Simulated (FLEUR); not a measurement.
```
Magnetic state of NdClO from several starts
1.0
     4.01800    0.00000    0.00000
     0.00000    4.01800    0.00000
     0.00000    0.00000    6.78200
Nd Cl O
2 2 2
Direct
  0.00000 0.50000 0.18000
  0.50000 0.00000 0.82000
  0.00000 0.50000 0.64000
  0.50000 0.00000 0.36000
  0.00000 0.00000 0.00000
  0.50000 0.50000 0.00000
# method: PBE with U = 6.7 eV, J = 0.7 eV on Nd f; all-electron FLAPW, Dirac cores, scalar-relativistic bands (and 1 further level or step)
# program: FLEUR MaX-R8.1
# settings of one run: kmax 3.85 1/bohr, gmax 11.6 1/bohr, muffin tin radii Nd: 2.77, Cl: 2.8, O: 1.56 bohr, lmax Nd: [10, 8], Cl: [10, 8], O: [6, 4], hist occupations, smearing width 0.08 eV, mixer Anderson, mixing 0.05, max iterations 130, stop 0.0001 me/bohr³, collinear spin, 6×6×6 k-mesh, double counting FLL, mesh matched on, seeded occupations whole cubic f orbitals, Hund's first rule, starting moments 3 -3 0 0 0 0 μB
# cost: 3 runs, 19 min in all on 4 MPI ranks of AMD EPYC 9R45, shared host (the runs of this entry)
# notes: Known weakness: open f shell state may not be lowest. The f shell was seeded by Hund’s rules, so the run need not end in the lowest state; crystal-field states that mix several m can carry less. Only 2 starts were tried; other patterns of signs, canted and longer-period orders were not.
# lowest state found: antiferromagnetic (initial antiferro +-)
# largest site spin moment: 3.00 μB
# next finished state: ferromagnetic, 0.409 meV a seeded atom higher
# orbital moment on the atom of largest spin, along its spin (spin–orbit run): -5.88 μB
# spin plus orbital moment: Nd 2.88 μB
```

[Logs and program files are shortened in this print: banners, set-up blocks, solver, clock and traceback lines can be left out without a mark of their own.]

[Logs are printed without paths, hosts, clocks, repeated set-up lines and the standing remarks that a program may print on its own settings, such as how far it seeks lower states.]

[Hosts, paths, dates, database ids (printed as entryN), source tags and the programs' standing remarks are cut or masked in the printed files.]

[Where a cell is said to come from a database of computed structures, the database is the Materials Project.]
